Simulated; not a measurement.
# Tc of YbP (Fm-3m) from its phonons, part 2 of 2

Aim: the phonon-mediated transition temperature of YbP (Fm-3m) at ambient pressure, over a range of μ*. The cell shown first is a relaxed one, from steps not shown here.

DFT PBEsol, scalar-relativistic, plane waves, PAW.

So far, log mean phonon energy ħω_log (meV): step 2 (coupling and resistivity: q 2×2×2, k 8×8×8, scattering …) 20.3.

**3. Electron–phonon run: q 3×3×3, k 9×9×9, scattering 12×12×12**

The next rung changes the q mesh, which sets the reach of the force constants and couplings; the k mesh of the density and its response.

Contents of input.yaml:

```yaml
crystal:
  lattice:
    - [0.0, 2.7580056337, 2.7580056337]
    - [2.7580056337, 0.0, 2.7580056337]
    - [2.7580056337, 2.7580056337, 0.0]
  atoms:
    - { symbol: Yb, position: [0.5, 0.5, 0.5] }
    - { symbol: P, position: [0.0, 0.0, 0.0] }
kpoints:
  mp_grid: { grid: [9, 9, 9] }
hamiltonian:
  xc: pbesol
scf:
  occupations: { method: methfessel_paxton, width: 0.2 }
output:
  eigenvalues: true
phonons:
  method: dfpt
  qmesh: [3, 3, 3]
  temperatures: { t_max: 1000, t_step: 50 }
  qpath:
    path:
      - [[0.0, 0.0, 0.0], [0.5, 0.0, 0.5], [0.625, 0.25, 0.625]]
      - [[0.375, 0.375, 0.75], [0.0, 0.0, 0.0], [0.5, 0.5, 0.5], [0.5, 0.25, 0.75], [0.5, 0.0, 0.5]]
    npoints: 10
  electrical_resistivity:
    mesh: [12, 12, 12]
    temperatures: [20.0, 50.0, 77.0, 100.0, 150.0, 200.0, 300.0, 400.0, 600.0, 800.0]
  superconductivity: { mesh: [12, 12, 12] }
```

On the command line:

```bash
dft run input.yaml --threads 4 --pin off --max-ram 10240MiB --backend cpu --events-out ev --progress --plain --runs-dir out
```

Numbers of over 12 decimals in the logs are rounded to 6 here.

Output:

```text
[...]
Crystal: 2 atoms, lattice volume = 41.958 Å³
Basis set: ecut = 420 eV, 869 PW (Γ), exchange–correlation on 54×54×54 points (8 copies of the dense FFT grid, shifted against one another)
Bands: 19, of which v1, the nominal top of the filled ones, is band 15 counted from 1 (14 counted from 0)
Symmetry: 48 space group operations
k-points: 35 of 729
[...]
SCF iter   1: F=—  HF=-14420.434242 eV  |F-HF|=—  |Δ(HF+E_count)|=         —  Δρ=1.74e-1  dr2=1.25e1  ethr=3.10e-3  ⟨swp⟩=5.4  Hψ=3244  notcnv=0
[...]
SCF iter  13: F=-14419.017431 eV  HF=-14419.017431 eV  |F-HF|=3.64e-12  |Δ(HF+E_count)|=  3.64e-12  S|Δr|=    0.00e0  Δρ=6.81e-8  dr2=1.01e-12  ethr=1.00e-12  ⟨swp⟩=6.9  Hψ=4377  notcnv=0
SCF 1 converged in 13 iterations: F = -14419.017431 eV  dr2 = 1.01e-12
[...]
NSCF: frozen V_eff on 35 k-points
[...]
SCF iter   1: F=—  HF=-14420.434242 eV  |F-HF|=—  |Δ(HF+E_count)|=         —  Δρ=1.74e-1  dr2=1.25e1  ethr=3.10e-3  ⟨swp⟩=5.4  Hψ=3244  notcnv=0
[...]
SCF iter  13: F=-14419.017431 eV  HF=-14419.017431 eV  |F-HF|=0.00e0  |Δ(HF+E_count)|=  3.64e-12  S|Δr|=    0.00e0  Δρ=6.81e-8  dr2=1.01e-12  ethr=1.00e-12  ⟨swp⟩=3.3  Hψ=2509  notcnv=0
SCF 2 converged in 13 iterations: F = -14419.017431 eV  dr2 = 1.01e-12
[...]
SCF converged after 13 iterations
[...]
Free energy (F): -14419.017431 eV
[...]
Internal energy: -14419.110409 eV  (E = F + TS)
E sigma→0 (E₀):  -14419.040676 eV
Entropy (-TS):   0.092978 eV (46.489 meV/atom)
Fermi energy:    11.564244 eV
[...]
--- Band table (eV; the first three rows and the last of 35) ---
  k-point 0: bands = [... 11 lower, 11.3392, 13.1140, 13.1140, 13.1140, 14.3239, 14.3239, 14.3239, 15.2948]
  k-point 1: bands = [... 11 lower, 11.3395, 12.2017, 12.5180, 12.5180, 14.6431, 14.6431, 14.6855, 16.1021]
  k-point 2: bands = [... 11 lower, 11.3405, 11.4861, 11.7688, 11.7688, 14.9845, 15.3502, 15.3502, 17.7149]
  k-point 34: bands = [... 11 lower, 11.2804, 11.2818, 11.3821, 11.4459, 15.4171, 16.1970, 16.9907, 18.9878]
[...]
ASR residual: 6.261e-6 → 0.000e0 eV/Å²; symmetrization residual: 6.561e-8 eV/Å²
  ASR residual per site (eV/Å²): 2.46e-6 6.26e-6
  Γ frequencies (cm⁻¹): 0.00 0.00 0.00 249.69 249.69 249.69
--- Phonons (arbitrary-q DFPT): 4 irreducible q on the 3×3×3 mesh ---
[...]
interpolated dispersion: 62 rows × 6 modes
[...]
--- Electrical resistivity: potentials and phonons of a 3×3×3 supercell ---
[...]
at the Fermi level of each mesh (of a tensor a third of its trace):
[...]
12×12×12                     1.6096              4.2205    0.1446    0.1708          20.322
          6×6×6                     1.5317              3.5855    0.1153    0.1487          20.163
          3×3×3                     0.7963              1.7241    0.1197    0.7727          20.762
  resistivity on the deck's mesh, µΩ·cm:
[...]
20.00     1.3139e-2              no     1.3139e-2     1.3139e-2     1.3139e-2       2.2881e-2         1.9154e-2
     50.00     3.2369e-1              no     3.2369e-1     3.2369e-1     3.2369e-1       4.3155e-1         3.5856e-1
     77.00     9.6862e-1              no     9.6862e-1     9.6862e-1     9.6862e-1        1.2268e0          1.0079e0
    100.00      1.7466e0              no      1.7466e0      1.7466e0      1.7466e0        2.1301e0          1.7790e0
    150.00      3.7290e0              no      3.7290e0      3.7290e0      3.7290e0        4.3156e0          3.7369e0
    200.00      5.7377e0              no      5.7377e0      5.7377e0      5.7377e0        6.5140e0          5.7241e0
    300.00      9.5869e0              no      9.5869e0      9.5869e0      9.5869e0        1.0784e1          9.5389e0
    400.00      1.3333e1              no      1.3333e1      1.3333e1      1.3333e1        1.4980e1          1.3250e1
    600.00      2.0893e1              no      2.0893e1      2.0893e1      2.0893e1        2.3450e1          2.0709e1
    800.00      2.8832e1              no      2.8832e1      2.8832e1      2.8832e1        3.2300e1          2.8490e1
[...]
vibrations of 27 cells: unjudged by the run; compare a larger repeat
[...]
--- Superconductivity: potentials and phonons of a 3×3×3 supercell ---
           mesh         λ    ħω_log (meV)  μ* declared at (meV)
       12×12×12    0.1446          20.322               24.912
          6×6×6    0.1153          20.163               24.700
          3×3×3    0.1197          20.762               24.899
  λ by the species' shares of the modes' patterns: Yb 0.0562, P 0.0884
[...]
0.08      0.000         0.000    none_found    none_found    none_found    none_found     none_found
      0.10      0.000         0.000    none_found    none_found    none_found    none_found     none_found
      0.12      0.000         0.000    none_found    none_found    none_found    none_found     none_found
      0.13      0.000         0.000    none_found    none_found    none_found    none_found     none_found
      0.14          -             -    none_found    none_found    none_found    none_found     none_found
      0.16          -             -    none_found    none_found    none_found    none_found     none_found
      0.20          -             -    none_found    none_found    none_found    none_found     none_found
  none_found: no transition down to 0.1 K
[...]
vibrations of 27 cells: unjudged by the run; compare a larger repeat
[...]
```

Elapsed: 3.7 min, on 4 threads of Arm Neoverse V1, shared host; peak memory 3 GiB.

Numbers from this step:

- zero point energy: 0.06334 eV/cell
- highest frequency, solved or plainly interpolated: 269.9 cm⁻¹
- Debye temperature (second moment): 348 K
- resistivity at 300 K: 9.587 μΩ cm
- coupling constant λ: 0.1446
- log mean phonon energy ħω_log: 20.32 meV
- transport coupling constant λ_tr: 0.1708, 0.1708, 0.1708 (xx, yy, zz)
- second-moment phonon energy ħω₂: 24.91 meV
- coupling λ by branch: 0.0218, 0.018, 0.0151, 0.0395, 0.0287, 0.0216 (branches by rank of frequency)

An empty cell: under 1 mK by a formula, or no transition down to the floor of the Eliashberg search. Transition temperatures:

```
  μ*  McMillan Tc (K)  Allen–Dynes Tc (K)
0.08                -                   -
 0.1                -                   -
0.12                -                   -
0.13                -                   -
0.14                -                   -
0.16                -                   -
 0.2                -                   -
```

The value for the log mean phonon energy ħω_log stays at 20.3 meV, as in step 2 (changed since: k-mesh 9×9×9 and q mesh 3×3×3).

**4. Coupling and resistivity: q 4×4×4, k 12×12×12, scattering 16×16×16**

The next rung changes the q mesh, which sets the reach of the force constants and couplings; the k mesh of the density and its response; the scattering mesh, which samples the Fermi surface.

input.yaml, the sections that differ from step 3:

```yaml
kpoints:
  mp_grid: { grid: [12, 12, 12] }
phonons:
  method: dfpt
  qmesh: [4, 4, 4]
  temperatures: { t_max: 1000, t_step: 50 }
  qpath:
    path:
      - [[0.0, 0.0, 0.0], [0.5, 0.0, 0.5], [0.625, 0.25, 0.625]]
      - [[0.375, 0.375, 0.75], [0.0, 0.0, 0.0], [0.5, 0.5, 0.5], [0.5, 0.25, 0.75], [0.5, 0.0, 0.5]]
    npoints: 10
  electrical_resistivity:
    mesh: [16, 16, 16]
    temperatures: [20.0, 50.0, 77.0, 100.0, 150.0, 200.0, 300.0, 400.0, 600.0, 800.0]
  superconductivity: { mesh: [16, 16, 16] }
# crystal, hamiltonian, scf, output: as in step 3
```

Output:

```text
[...]
Crystal: 2 atoms, lattice volume = 41.958 Å³
Basis set: ecut = 420 eV, 869 PW (Γ), exchange–correlation on 54×54×54 points (8 copies of the dense FFT grid, shifted against one another)
Bands: 19, of which v1, the nominal top of the filled ones, is band 15 counted from 1 (14 counted from 0)
Symmetry: 48 space group operations
k-points: 72 of 1728
[...]
SCF iter   1: F=—  HF=-14420.434304 eV  |F-HF|=—  |Δ(HF+E_count)|=         —  Δρ=1.74e-1  dr2=1.25e1  ethr=3.10e-3  ⟨swp⟩=5.3  Hψ=6701  notcnv=0
[...]
SCF iter  14: F=-14419.017389 eV  HF=-14419.017389 eV  |F-HF|=3.64e-12  |Δ(HF+E_count)|=  3.64e-12  S|Δr|=    0.00e0  Δρ=3.40e-8  dr2=5.38e-13  ethr=1.00e-12  ⟨swp⟩=6.6  Hψ=7016  notcnv=0
SCF 1 converged in 14 iterations: F = -14419.017389 eV  dr2 = 5.38e-13
[...]
SCF iter   1: F=—  HF=-14420.434304 eV  |F-HF|=—  |Δ(HF+E_count)|=         —  Δρ=1.74e-1  dr2=1.25e1  ethr=3.10e-3  ⟨swp⟩=5.3  Hψ=6701  notcnv=0
[...]
SCF iter  14: F=-14419.017389 eV  HF=-14419.017389 eV  |F-HF|=1.82e-12  |Δ(HF+E_count)|=  7.28e-12  S|Δr|=    0.00e0  Δρ=3.43e-8  dr2=5.48e-13  ethr=1.00e-12  ⟨swp⟩=3.6  Hψ=3791  notcnv=0
SCF 2 converged in 14 iterations: F = -14419.017389 eV  dr2 = 5.48e-13
[...]
SCF converged after 14 iterations
[...]
Free energy (F): -14419.017389 eV
[...]
Internal energy: -14419.112915 eV  (E = F + TS)
E sigma→0 (E₀):  -14419.041270 eV
Entropy (-TS):   0.095526 eV (47.763 meV/atom)
Fermi energy:    11.572503 eV
[...]
--- Band table (eV; the first three rows and the last of 72) ---
  k-point 0: bands = [... 11 lower, 11.3459, 13.1155, 13.1155, 13.1155, 14.3248, 14.3248, 14.3248, 15.2959]
  k-point 1: bands = [... 11 lower, 11.3461, 12.5004, 12.7285, 12.7285, 14.5236, 14.5236, 14.5936, 15.7831]
  k-point 2: bands = [... 11 lower, 11.3467, 11.7325, 12.1124, 12.1124, 14.8338, 14.9512, 14.9512, 16.8628]
  k-point 71: bands = [... 11 lower, 11.2859, 11.2859, 11.3891, 11.4434, 15.9154, 15.9154, 16.5365, 18.9473]
[...]
ASR residual: 1.480e-5 → 0.000e0 eV/Å²; symmetrization residual: 4.892e-8 eV/Å²
  ASR residual per site (eV/Å²): 1.48e-5 5.65e-6
  Γ frequencies (cm⁻¹): 0.00 0.00 0.00 249.75 249.75 249.75
--- Phonons (arbitrary-q DFPT): 8 irreducible q on the 4×4×4 mesh ---
[...]
interpolated dispersion: 62 rows × 6 modes
[...]
--- Electrical resistivity: potentials and phonons of a 4×4×4 supercell ---
[...]
at the Fermi level of each mesh (of a tensor a third of its trace):
[...]
16×16×16                     1.6067              4.2495    0.1499    0.1763          19.899
          8×8×8                     1.5827              3.7961    0.1140    0.1463          19.151
          4×4×4                     1.3385              2.8317    0.1147    0.1525          20.803
  resistivity on the deck's mesh, µΩ·cm:
[...]
20.00     1.4963e-2              no     1.4963e-2     1.4963e-2     1.4963e-2       2.5243e-2         2.5662e-2
     50.00     3.2820e-1              no     3.2820e-1     3.2820e-1     3.2820e-1       4.3740e-1         3.7603e-1
     77.00     9.7762e-1              no     9.7762e-1     9.7762e-1     9.7762e-1        1.2473e0          1.0381e0
    100.00      1.7591e0              no      1.7591e0      1.7591e0      1.7591e0        2.1672e0          1.8208e0
    150.00      3.7395e0              no      3.7395e0      3.7395e0      3.7395e0        4.3855e0          3.7968e0
    200.00      5.7366e0              no      5.7366e0      5.7366e0      5.7366e0        6.6073e0          5.7931e0
    300.00      9.5493e0              no      9.5493e0      9.5493e0      9.5493e0        1.0902e1          9.6137e0
    400.00      1.3256e1              no      1.3256e1      1.3256e1      1.3256e1        1.5100e1          1.3331e1
    600.00      2.0756e1              no      2.0756e1      2.0756e1      2.0756e1        2.3534e1          2.0833e1
    800.00      2.8643e1              no      2.8643e1      2.8643e1      2.8643e1        3.2285e1          2.8677e1
[...]
vibrations of 64 cells: unjudged by the run; compare a larger repeat
[...]
--- Superconductivity: potentials and phonons of a 4×4×4 supercell ---
           mesh         λ    ħω_log (meV)  μ* declared at (meV)
       16×16×16    0.1499          19.899               24.743
          8×8×8    0.1140          19.151               24.137
          4×4×4    0.1147          20.803               24.903
  λ by the species' shares of the modes' patterns: Yb 0.0581, P 0.0918
[...]
0.08      0.000         0.000    none_found    none_found    none_found    none_found     none_found
      0.10      0.000         0.000    none_found    none_found    none_found    none_found     none_found
      0.12      0.000         0.000    none_found    none_found    none_found    none_found     none_found
      0.13      0.000         0.000    none_found    none_found    none_found    none_found     none_found
      0.14          -             -    none_found    none_found    none_found    none_found     none_found
      0.16          -             -    none_found    none_found    none_found    none_found     none_found
      0.20          -             -    none_found    none_found    none_found    none_found     none_found
  none_found: no transition down to 0.1 K
[...]
vibrations of 64 cells: unjudged by the run; compare a larger repeat
[...]
```

It took 15 min on 4 threads; peak memory 6.7 GiB; 60 min of CPU time.

This step gave:

```
zero point energy                                 : 0.06319 eV/cell
highest frequency, solved or plainly interpolated : 269 cm⁻¹
Debye temperature (second moment)                 : 347 K
resistivity at 300 K                              : 9.549 μΩ cm
coupling constant λ                               : 0.1499
density of states at the Fermi level              : 1.607 states/eV a spin and cell
log mean phonon energy ħω_log                     : 19.9 meV
transport coupling constant λ_tr                  : 0.1763, 0.1763, 0.1763 (xx, yy, zz)
Drude plasma energy                               : 4.249, 4.249, 4.249 eV (xx, yy, zz)
resistivity times mean free path                  : 8.49, 8.49, 8.49 × 10⁻¹⁶ Ω m² (xx, yy, zz)
second-moment phonon energy ħω₂                   : 24.74 meV
coupling λ by branch                              : 0.0232, 0.0186, 0.015, 0.0424, 0.029, 0.0217 (branches by rank of frequency)
```

An empty cell: under 1 mK by a formula, or no transition down to the floor of the Eliashberg search. Transition temperatures:

```
  μ*  McMillan Tc (K)  Allen–Dynes Tc (K)
0.08                -                   -
 0.1                -                   -
0.12                -                   -
0.13                -                   -
0.14                -                   -
0.16                -                   -
 0.2                -                   -
```

The Eliashberg function α²F has structure finer than the step of the table below, so its rows give means over 1 meV, whole bins alone (the curve runs from 0.13 to 33.2 meV). Peaks (meV: height): α²F 31.1: 0.662; α²F tr 28.8: 0.430, 31.1: 0.820.

Table of Eliashberg function α²F by phonon energy; means over each step:

```
phonon energy (meV)      α²F   α²F tr
                  1   2.6e-5        0
                  2   6.8e-4   1.3e-4
                  3  0.00167   6.4e-4
                  4  0.00259  0.00144
                  5  0.00352  0.00248
                  6  0.00452  0.00354
                  7  0.00601  0.00493
                  8  0.00947  0.00761
                  9   0.0235   0.0192
                 10   0.0385   0.0352
                 11   0.0439   0.0472
                 12   0.0513   0.0617
                 13   0.0397   0.0482
                 14   0.0354   0.0424
                 15   0.0389   0.0547
                 16  0.00757   0.0130
                 17   5.8e-5   1.1e-4
                 18        0        0
                 19        0        0
                 20        0        0
                 21        0        0
                 22        0        0
                 23        0        0
                 24        0        0
                 25        0        0
                 26        0        0
                 27   0.0108   0.0159
                 28    0.181    0.258
                 29    0.268    0.375
                 30    0.278    0.349
                 31    0.463    0.526
                 32    0.170    0.204
```

The Eliashberg function α²F has structure finer than the step of the table below, so its rows give means over 1 meV, whole bins alone (the curve runs from 0.13 to 33.2 meV). Peaks (meV: height): α²F 31.1: 0.662; Yb 12.1: 0.0597, 12.9: 0.0516, 14.7: 0.0515, 31.1: 0.062; P 31.1: 0.600.

The Eliashberg function α²F by phonon energy; means over each step:

```
phonon energy (meV)      α²F       Yb        P
                  1   2.6e-5   2.3e-5        0
                  2   6.8e-4   5.9e-4   1.1e-4
                  3  0.00167  0.00139   2.4e-4
                  4  0.00259  0.00221   3.7e-4
                  5  0.00352  0.00301   5.3e-4
                  6  0.00452  0.00386   6.2e-4
                  7  0.00601  0.00521   8.0e-4
                  8  0.00947  0.00832  0.00118
                  9   0.0235   0.0208  0.00271
                 10   0.0385   0.0345  0.00403
                 11   0.0439   0.0400  0.00386
                 12   0.0513   0.0480  0.00330
                 13   0.0397   0.0382  0.00153
                 14   0.0354   0.0342  0.00112
                 15   0.0389   0.0382   7.4e-4
                 16  0.00757  0.00745   1.2e-4
                 17   5.8e-5   5.8e-5        0
                 18        0        0        0
                 19        0        0        0
                 20        0        0        0
                 21        0        0        0
                 22        0        0        0
                 23        0        0        0
                 24        0        0        0
                 25        0        0        0
                 26        0        0        0
                 27   0.0108   6.2e-5   0.0107
                 28    0.181  0.00275    0.178
                 29    0.268   0.0110    0.257
                 30    0.278   0.0177    0.260
                 31    0.463   0.0424    0.421
                 32    0.170   0.0141    0.156
```

**5. Results**

```
meshes                        : q 4×4×4, k 12×12×12, scattering 16×16×16
coupling constant λ           : 0.150
log mean phonon energy ħω_log : 19.9 meV
```

In words: In the last run (PBEsol, q 4×4×4, k 12×12×12, scattering 16×16×16), with λ = 0.15 and ħω_log = 19.9 meV, Tc at μ* = 0.13 is under 1 mK by the formulas. In that run Allen and Dynes's formula gives no transition above 0.05 K at μ* = 0.10 or more. By the run's own test λ is not converged in the fine mesh: it moves by 24 % between the two finest. The run's transport test calls it not converged in the mesh; ρ(300 K) moves by 4 % in the component that moves most. Over the runs, λ takes the values 0.145, 0.145 and 0.150, in the order shown. In this family the pairing and the mass enhancement may come from spin or valence fluctuations and not from phonons. μ* is a typed number, phonons are harmonic, and spin fluctuations are left out; with λ this near or under μ*(1 + 0.62 λ), the formulas give Tc only to its order of magnitude, or none.

[Logs are printed without paths, hosts, clocks, repeated set-up lines and the standing remarks that a program may print on its own settings, such as how far it seeks lower states.]

[Hosts, paths, dates, database ids (printed as entryN), source tags and the programs' standing remarks are cut or masked in the printed files.]
